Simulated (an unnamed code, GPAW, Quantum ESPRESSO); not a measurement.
# Angle-resolved view of the (001) face of PtTe (12-atom slab), part 5 of 9

How far below the vacuum do the levels of the (001) face of PtTe (12-atom slab) lie, and where along the normal do they sit?

What experiments report for this system:
- Band energy, surface band crossing at M-bar relative to Fermi level: -1.4 eV (ARPES, 11 eV laser, curvature analysis; crystal cleaved in vacuum; 7 K; very weak surface-band feature, read from a curvature plot and assigned by comparison with theory). “Electronic and topological properties of the van der Waals layered superconductor PtTe”, 2022, arxiv:2203.06655.

unnamed code, Quantum ESPRESSO 7.5 and GPAW 26.7.0; DFT, LDA, plane-wave PAW, default files, scalar-relativistic (the session's first sound run).

So far, work function, upper face (eV): step 3 (relaxing the atoms, LDA) 4.73; step 4 (bands by layer, LDA) 4.79; step 5 (with spin–orbit coupling, LDA spin-orbit) 4.78.

### 7. The same cell in Quantum ESPRESSO

This step: DFT, LDA, plane waves, ultrasoft GBRV pseudopotentials, scalar-relativistic (Quantum ESPRESSO 7.5).

System of this step: TePt. The cell holds 12 atoms: 6 Te and 6 Pt. Cell: a = 3.963 Å, b = 3.963 Å, c = 30.239 Å, α = 90.0°, β = 90.0°, γ = 120.0°. It derives from TePt. How the cell was made: stoichiometric; both faces alike. Regions: L1, 1 atom (1 Te); L2, 1 atom (1 Pt); L3, 1 atom (1 Pt); mid, 2 atoms (2 Pt); rest, 7 atoms (5 Te and 2 Pt). Vacuum lies along c.

The main run's cell is run in Quantum ESPRESSO, with other potentials, to see which digits hang on the program.

scf.in

```
&control
  calculation = 'scf'
  prefix = 'pes'
  outdir = './tmp'
  pseudo_dir = './pp'
  tprnfor = .true.
/
&system
  ibrav = 0
  nat = 12
  ntyp = 2
  ecutwfc = 40.0
  ecutrho = 200.0
  occupations = 'smearing'
  nbnd = 81
  smearing = 'fd'
  degauss = 0.00147
/
&electrons
  conv_thr = 7.2e-08
  mixing_beta = 0.3
  electron_maxstep = 120
  mixing_mode = 'local-TF'
/
ATOMIC_SPECIES
Te 127.6000 te_lda_v1.uspp.F.UPF
Pt 195.0840 pt_lda_v1.4.uspp.F.UPF
CELL_PARAMETERS angstrom
 3.963132252 0.000000000 0.000000000
 -1.981566126 3.432173209 0.000000000
 0.000000000 0.000000000 30.238754643
ATOMIC_POSITIONS crystal
Te 0.666666667 0.333333333 0.779050702
Pt 0.333333333 0.666666667 0.739794058
Pt -0.000000000 -0.000000000 0.692469323
Te 0.666666667 0.333333333 0.652529680
Te 0.333333333 0.666666667 0.564762715
Pt 0.000000000 0.000000000 0.524451229
Pt 0.666666667 0.333333333 0.475548771
Te 0.333333333 0.666666667 0.435237285
Te 0.000000000 0.000000000 0.347470320
Pt 0.666666667 0.333333333 0.307530677
Pt 0.333333333 0.666666667 0.260205942
Te 0.000000000 0.000000000 0.220949298
K_POINTS automatic
12 12 1 0 0 0
```

Run with:

```
OMP_NUM_THREADS=1 mpirun -n 4 pw.x -nk 4 -in scf.in > scf.out
```

The log of the run:

```text
Program PWSCF v.7.5 starts

     This program is part of the open-source Quantum ESPRESSO suite
     for quantum simulation of materials; please cite
         "P. Giannozzi et al., J. Phys.:Condens. Matter 21 395502 (2009);
         "P. Giannozzi et al., J. Phys.:Condens. Matter 29 465901 (2017);
         "P. Giannozzi et al., J. Chem. Phys. 152 154105 (2020);
          URL
     in publications or presentations arising from this work. More details at

     Parallel version (MPI & OpenMP), running on       4 processor cores
     Number of MPI processes:                 4
     Threads/MPI process:                     1

     MPI processes distributed on     1 nodes
     113368 MiB available memory on the printing compute node when the environment starts

     Current dimensions of program PWSCF are:
     Max number of different atomic species (ntypx) = 10
     Max number of k-points (npk) =  40000
     Max angular momentum in pseudopotentials (lmaxx) =  4
     Message from routine setup:
     using ibrav=0 with symmetry is DISCOURAGED, use correct ibrav instead

     K-points division:     npool     =       4
     Subspace diagonalization in iterative solution of the eigenvalue problem:
     a serial algorithm will be used

     G-vector sticks info
     --------------------
     sticks:   dense  smooth     PW     G-vecs:    dense   smooth      PW
     Sum         769     613    187               132473    94551   15263

     Using Slab Decomposition

     bravais-lattice index     =            0
     lattice parameter (alat)  =       7.4892  a.u.
     unit-cell volume          =    2775.6728 (a.u.)^3
     number of atoms/cell      =           12
     number of atomic types    =            2
     number of electrons       =       132.00
     number of Kohn-Sham states=           81
     kinetic-energy cutoff     =      40.0000  Ry
     charge density cutoff     =     200.0000  Ry
     scf convergence threshold =      7.2E-08
     mixing beta               =       0.3000
     number of iterations used =            8  local-TF  mixing
     Exchange-correlation=  SLA  PZ   NOGX NOGC
                           (   1   1   0   0   0   0   0)

     celldm(1)=   7.489235  celldm(2)=   0.000000  celldm(3)=   0.000000
     celldm(4)=   0.000000  celldm(5)=   0.000000  celldm(6)=   0.000000

     crystal axes: (cart. coord. in units of alat)
               a(1) = (   1.000000   0.000000   0.000000 )
               a(2) = (  -0.500000   0.866025   0.000000 )
               a(3) = (   0.000000   0.000000   7.630014 )

     reciprocal axes: (cart. coord. in units 2 pi/alat)
               b(1) = (  1.000000  0.577350 -0.000000 )
               b(2) = (  0.000000  1.154701  0.000000 )
               b(3) = (  0.000000 -0.000000  0.131061 )

     PseudoPot. # 1 for Te read from file:
     ./pp/te_lda_v1.uspp.F.UPF
     Pseudo is Ultrasoft + core correction, Zval =  6.0
     Generated by new atomic code, or converted to UPF format
     Using radial grid of  891 points,  5 beta functions with:
                l(1) =   0
                l(2) =   0
                l(3) =   1
                l(4) =   1
                l(5) =   2
     Q(r) pseudized with  6 coefficients,  rinner =    1.800   1.800   1.800
                                                       1.800   1.800

     PseudoPot. # 2 for Pt read from file:
     ./pp/pt_lda_v1.4.uspp.F.UPF
     Pseudo is Ultrasoft + core correction, Zval = 16.0
     Generated by new atomic code, or converted to UPF format
     Using radial grid of  985 points,  6 beta functions with:
                l(1) =   0
                l(2) =   0
                l(3) =   1
                l(4) =   1
                l(5) =   2
                l(6) =   2
     Q(r) pseudized with  8 coefficients,  rinner =    1.300   1.300   1.300
                                                       1.300   1.300

     atomic species   valence    mass     pseudopotential
     Te                6.00   127.60000     Te( 1.00)
     Pt               16.00   195.08400     Pt( 1.00)

     12 Sym. Ops., with inversion, found ( 6 have fractional translation)

   Cartesian axes

     site n.     atom                  positions (alat units)
         1        Te     tau(   1) = (   0.5000000   0.2886751   5.9441678  )
         2        Pt     tau(   2) = (  -0.0000000   0.5773503   5.6446390  )
         3        Pt     tau(   3) = (   0.0000000   0.0000000   5.2835506  )
         4        Te     tau(   4) = (   0.5000000   0.2886751   4.9788106  )
         5        Te     tau(   5) = (  -0.0000000   0.5773503   4.3091474  )
         6        Pt     tau(   6) = (   0.0000000   0.0000000   4.0015702  )
         7        Pt     tau(   7) = (   0.5000000   0.2886751   3.6284438  )
         8        Te     tau(   8) = (  -0.0000000   0.5773503   3.3208666  )
         9        Te     tau(   9) = (   0.0000000   0.0000000   2.6512034  )
        10        Pt     tau(  10) = (   0.5000000   0.2886751   2.3464634  )
        11        Pt     tau(  11) = (  -0.0000000   0.5773503   1.9853750  )
        12        Te     tau(  12) = (   0.0000000   0.0000000   1.6858462  )

     number of k points=    19  Fermi-Dirac smearing, width (Ry)=  0.0015
                       cart. coord. in units 2pi/alat
        k(    1) = (   0.0000000   0.0000000   0.0000000), wk =   0.0138889
        k(    2) = (   0.0000000   0.0962250   0.0000000), wk =   0.0833333
        k(    3) = (   0.0000000   0.1924501   0.0000000), wk =   0.0833333
        k(    4) = (   0.0000000   0.2886751   0.0000000), wk =   0.0833333
        k(    5) = (   0.0000000   0.3849002   0.0000000), wk =   0.0833333
        k(    6) = (   0.0000000   0.4811252   0.0000000), wk =   0.0833333
        k(    7) = (   0.0000000  -0.5773503   0.0000000), wk =   0.0416667
        k(    8) = (   0.0833333   0.1443376   0.0000000), wk =   0.0833333
        k(    9) = (   0.0833333   0.2405626   0.0000000), wk =   0.1666667
        k(   10) = (   0.0833333   0.3367877   0.0000000), wk =   0.1666667
        k(   11) = (   0.0833333   0.4330127   0.0000000), wk =   0.1666667
        k(   12) = (   0.0833333   0.5292377   0.0000000), wk =   0.1666667
        k(   13) = (   0.1666667   0.2886751   0.0000000), wk =   0.0833333
        k(   14) = (   0.1666667   0.3849002   0.0000000), wk =   0.1666667
        k(   15) = (   0.1666667   0.4811252   0.0000000), wk =   0.1666667
        k(   16) = (   0.1666667   0.5773503   0.0000000), wk =   0.0833333
        k(   17) = (   0.2500000   0.4330127   0.0000000), wk =   0.0833333
[...]
iteration #  6     ecut=    40.00 Ry     beta= 0.30
     Davidson diagonalization with overlap
     ethr =  2.48E-05,  avg # of iterations =  2.0

     negative rho (up, down):  9.986E-01 0.000E+00

     total energy              =   -1424.28277479 Ry
     estimated scf accuracy    <       0.00025750 Ry

     iteration #  7     ecut=    40.00 Ry     beta= 0.30
     Davidson diagonalization with overlap
     ethr =  1.95E-07,  avg # of iterations =  6.8

     negative rho (up, down):  9.959E-01 0.000E+00

     total energy              =   -1424.28284973 Ry
     estimated scf accuracy    <       0.00005351 Ry

     iteration #  8     ecut=    40.00 Ry     beta= 0.30
     Davidson diagonalization with overlap
     ethr =  4.05E-08,  avg # of iterations =  2.1

     negative rho (up, down):  9.954E-01 0.000E+00

     total energy              =   -1424.28285990 Ry
     estimated scf accuracy    <       0.00000661 Ry

     iteration #  9     ecut=    40.00 Ry     beta= 0.30
     Davidson diagonalization with overlap
     ethr =  5.01E-09,  avg # of iterations =  2.2

     negative rho (up, down):  9.954E-01 0.000E+00

     total energy              =   -1424.28286051 Ry
     estimated scf accuracy    <       0.00000424 Ry

     iteration # 10     ecut=    40.00 Ry     beta= 0.30
     Davidson diagonalization with overlap
     ethr =  3.21E-09,  avg # of iterations =  1.0

     negative rho (up, down):  9.953E-01 0.000E+00

     total energy              =   -1424.28286045 Ry
     estimated scf accuracy    <       0.00000136 Ry

     iteration # 11     ecut=    40.00 Ry     beta= 0.30
     Davidson diagonalization with overlap
     ethr =  1.03E-09,  avg # of iterations =  2.0

     negative rho (up, down):  9.953E-01 0.000E+00

     End of self-consistent calculation

          k = 0.0000 0.0000 0.0000 ( 11797 PWs)   bands (ev):

   -46.6288 -46.6288 -46.6288 -46.6288 -46.5318 -46.5318 -46.4788 -46.4788
   -46.4788 -46.4788 -46.4275 -46.4275 -46.4025 -46.4025 -46.3612 -46.3222
   -46.3222 -46.2596  -7.1864  -7.0267  -6.6158  -6.3345  -5.9327  -5.6670
    -0.4317   0.0876   0.6245   0.6245   0.6248   0.6248   0.7756   0.7756
     0.9256   1.1653   1.2561   1.2561   1.2601   1.2601   1.4378   1.4378
     1.7214   1.8956   3.1740   3.1740   3.1752   3.1752   3.2403   3.2403
     4.3301   4.3301   4.3364   4.3364   4.3420   4.3420   4.5468   4.5487
     4.5763   4.9459   5.6116   6.5070   6.9537   6.9537   7.1851   7.1851
     7.4479   7.4479   7.6906   8.4004   8.4004   8.5007   8.8299   8.8299
     9.0950   9.0950   9.3326  10.3822  10.5614  10.6844  10.7200  11.0329
    11.4848

          k = 0.0000 0.0962 0.0000 ( 11891 PWs)   bands (ev):

   -46.6300 -46.6300 -46.6290 -46.6290 -46.5329 -46.5320 -46.4878 -46.4878
   -46.4778 -46.4778 -46.4190 -46.4190 -46.4113 -46.4016 -46.3527 -46.3223
   -46.3223 -46.2598  -7.1167  -6.9599  -6.5491  -6.2853  -5.8936  -5.6367
    -0.3739   0.1090   0.6345   0.6358   0.6372   0.6429   0.7885   0.8099
     0.9027   1.1297   1.1950   1.2578   1.3279   1.3556   1.3596   1.5325
     1.7313   1.9168   2.9976   3.0509   3.0554   3.0757   3.1540   3.1818
[...]
11.7428

          k = 0.0000 0.1925 0.0000 ( 11921 PWs)   bands (ev):

[...]
11.7798

          k = 0.0000 0.2887 0.0000 ( 11927 PWs)   bands (ev):

[...]
11.6419

          k = 0.0000 0.3849 0.0000 ( 11889 PWs)   bands (ev):

[...]
11.6874

          k = 0.0000 0.4811 0.0000 ( 11849 PWs)   bands (ev):

[...]
11.6092

          k = 0.0000-0.5774 0.0000 ( 11818 PWs)   bands (ev):

[...]
11.5906

          k = 0.0833 0.1443 0.0000 ( 11911 PWs)   bands (ev):

[...]
11.7641

          k = 0.0833 0.2406 0.0000 ( 11918 PWs)   bands (ev):

[...]
11.9782

          k = 0.0833 0.3368 0.0000 ( 11886 PWs)   bands (ev):

[...]
11.7598

          k = 0.0833 0.4330 0.0000 ( 11864 PWs)   bands (ev):

[...]
11.9074

          k = 0.0833 0.5292 0.0000 ( 11821 PWs)   bands (ev):

[...]
11.8726

          k = 0.1667 0.2887 0.0000 ( 11881 PWs)   bands (ev):

[...]
12.0418

          k = 0.1667 0.3849 0.0000 ( 11847 PWs)   bands (ev):

[...]
12.2224

          k = 0.1667 0.4811 0.0000 ( 11812 PWs)   bands (ev):

[...]
12.1602

          k = 0.1667 0.5774 0.0000 ( 11812 PWs)   bands (ev):

[...]
12.1995

          k = 0.2500 0.4330 0.0000 ( 11806 PWs)   bands (ev):

[...]
12.6681

          k = 0.2500 0.5292 0.0000 ( 11799 PWs)   bands (ev):

[...]
12.8672

          k = 0.3333 0.5774 0.0000 ( 11826 PWs)   bands (ev):

[...]
-46.2777 -46.2777  -5.5343  -5.5343  -5.5024  -5.2442  -5.1724  -5.1724
     0.2623   0.2623   0.4850   0.4999   0.6141   0.6688   0.6688   0.7685
     0.7685   0.7830   0.9757   0.9757   1.4497   1.4497   1.5749   2.2977
     2.2977   2.4032   2.6423   2.6423   2.7517   2.7730   2.8655   2.8655
     3.2791   3.3867   3.3867   3.6818   3.6932   3.6932   3.9150   3.9383
     3.9383   4.1786   4.1786   4.2335   4.9117   4.9544   4.9544   5.1603
     5.1603   5.2185   5.5236   5.5236   5.5447   7.5463   7.6918   7.6918
     9.2229   9.2229   9.8520  10.1162  10.1162  10.1640  12.7799  12.7799
    13.1188

     the Fermi energy is     6.2304 ev

!    total energy              =   -1424.28286089 Ry
     estimated scf accuracy    <       0.00000007 Ry
     smearing contrib. (-TS)   =      -0.00035424 Ry
     internal energy E=F+TS    =   -1424.28250665 Ry

     The total energy is F=E-TS. E is the sum of the following terms:
     one-electron contribution =   -6562.75264995 Ry
     hartree contribution      =    3328.71908495 Ry
     xc contribution           =    -427.67009457 Ry
     ewald contribution        =    2237.42115292 Ry

     convergence has been achieved in  11 iterations

     negative rho (up, down):  9.953E-01 0.000E+00

     Forces acting on atoms (cartesian axes, Ry/au):

     atom    1 type  1   force =     0.00000000    0.00000000    0.01335911
     atom    2 type  2   force =     0.00000000    0.00000000   -0.01278279
     atom    3 type  2   force =    -0.00000000    0.00000000    0.01361247
     atom    4 type  1   force =     0.00000000    0.00000000   -0.01676554
     atom    5 type  1   force =     0.00000000    0.00000000    0.00630305
     atom    6 type  2   force =    -0.00000000   -0.00000000   -0.02397277
     atom    7 type  2   force =     0.00000000   -0.00000000    0.02397277
     atom    8 type  1   force =     0.00000000   -0.00000000   -0.00630305
     atom    9 type  1   force =     0.00000000   -0.00000000    0.01676554
     atom   10 type  2   force =    -0.00000000   -0.00000000   -0.01361247
     atom   11 type  2   force =     0.00000000    0.00000000    0.01278279
     atom   12 type  1   force =     0.00000000    0.00000000   -0.01335911

     Total force =     0.053342     Total SCF correction =     0.000587

     XML data file, charge density, pseudopotentials, collected wavefunctions

     Called by init_run:

     Called by electrons:

     Called by c_bands:

     Called by *egterg:

     Called by h_psi:

     General routines

     Parallel routines

=------------------------------------------------------------------------------=
   JOB DONE.
=------------------------------------------------------------------------------=
```

This step gave:

```yaml
free_energy: -19378.3555 eV
fermi_energy: 6.230 eV
```

### 8. Quantum ESPRESSO: planar potential

pp.x writes the bare plus Hartree potential and average.x takes its planar mean, whose flat part in the vacuum is the vacuum level.

pp.in

```
&inputpp
  prefix = 'pes'
  outdir = './tmp'
  filplot = 'v.dat'
  plot_num = 11
/
```

average.in

```
1
v.dat
1.0
400
3
3.779
```

Run with:

```
OMP_NUM_THREADS=1 pp.x -in pp.in > pp.out
OMP_NUM_THREADS=1 average.x < average.in > average.out
```

The log of the run:

```text
[banner, memory and clock lines left out]
Program POST-PROC v.7.5 starts

          URL

     ./tmp/pes.save/

     IMPORTANT: XC functional enforced from input :
     Exchange-correlation= PZ
                           (   1   1   0   0   0   0   0)
     Any further DFT definition will be discarded
     Please, verify this is what you really want

     G-vector sticks info

     negative rho (up, down):  9.953E-01 0.000E+00

     Calling punch_plot, plot_num =  11
     Writing data to file  v.dat
     Message from routine chdens:
     namelist plot not found or invalid, exiting
```

Numbers from this step:

| Item | Value |
| --- | --- |
| work function, upper face | 4.824 eV |
| work function, lower face | 4.824 eV |

The planar mean, electrostatic potential oscillates, so the rows of the table below give means over windows of 1.97 Å about each position, cut where the curve ends. Its maxima inside the range that stand out by 2 % of the span (Å: eV): 6.7: 17.3, 8.6: -5.58, 10.5: 17.3, 11.9: 2.25, 13.2: 17.3, 15.1: -4.66, 17.1: 17.3, 18.4: 2.25, 19.7: 17.3, 21.6: -5.58, 23.6: 17.3. Its minima: 5.7: 1.56, 7.7: -12.1, 9.4: -12.0, 11.4: 1.21, 12.2: 1.21, 14.2: -11.8, 16.0: -11.8, 18.0: 1.21, 18.8: 1.21, 20.8: -12.0, 22.5: -12.1, 24.5: 1.56.

From the Fermi level. Table of planar mean, electrostatic potential by z; means over each step:

```
z (Å)  planar mean, electrostatic potential (eV)
 0.98                                       4.82
 2.96                                       4.82
 4.93                                       3.89
 6.90                                       4.83
 8.87                                      -9.05
10.84                                       8.07
12.80                                       8.20
14.78                                      -8.41
16.75                                       4.14
18.71                                       5.31
20.69                                      -2.47
22.66                                      -1.95
24.62                                       5.93
26.60                                       4.79
28.57                                       4.82
```

[end of part 5 of 9]

[Logs are printed without paths, hosts, clocks, repeated set-up lines and the standing remarks that a program may print on its own settings, such as how far it seeks lower states.]

[Hosts, paths, dates, database ids (printed as entryN), source tags and the programs' standing remarks are cut or masked in the printed files.]

[Maps of the electrostatic potential energy from the unnamed code leave out the sawtooth potential of an applied field or a dipole correction, so their vacuum need not be flat; work functions include it.]
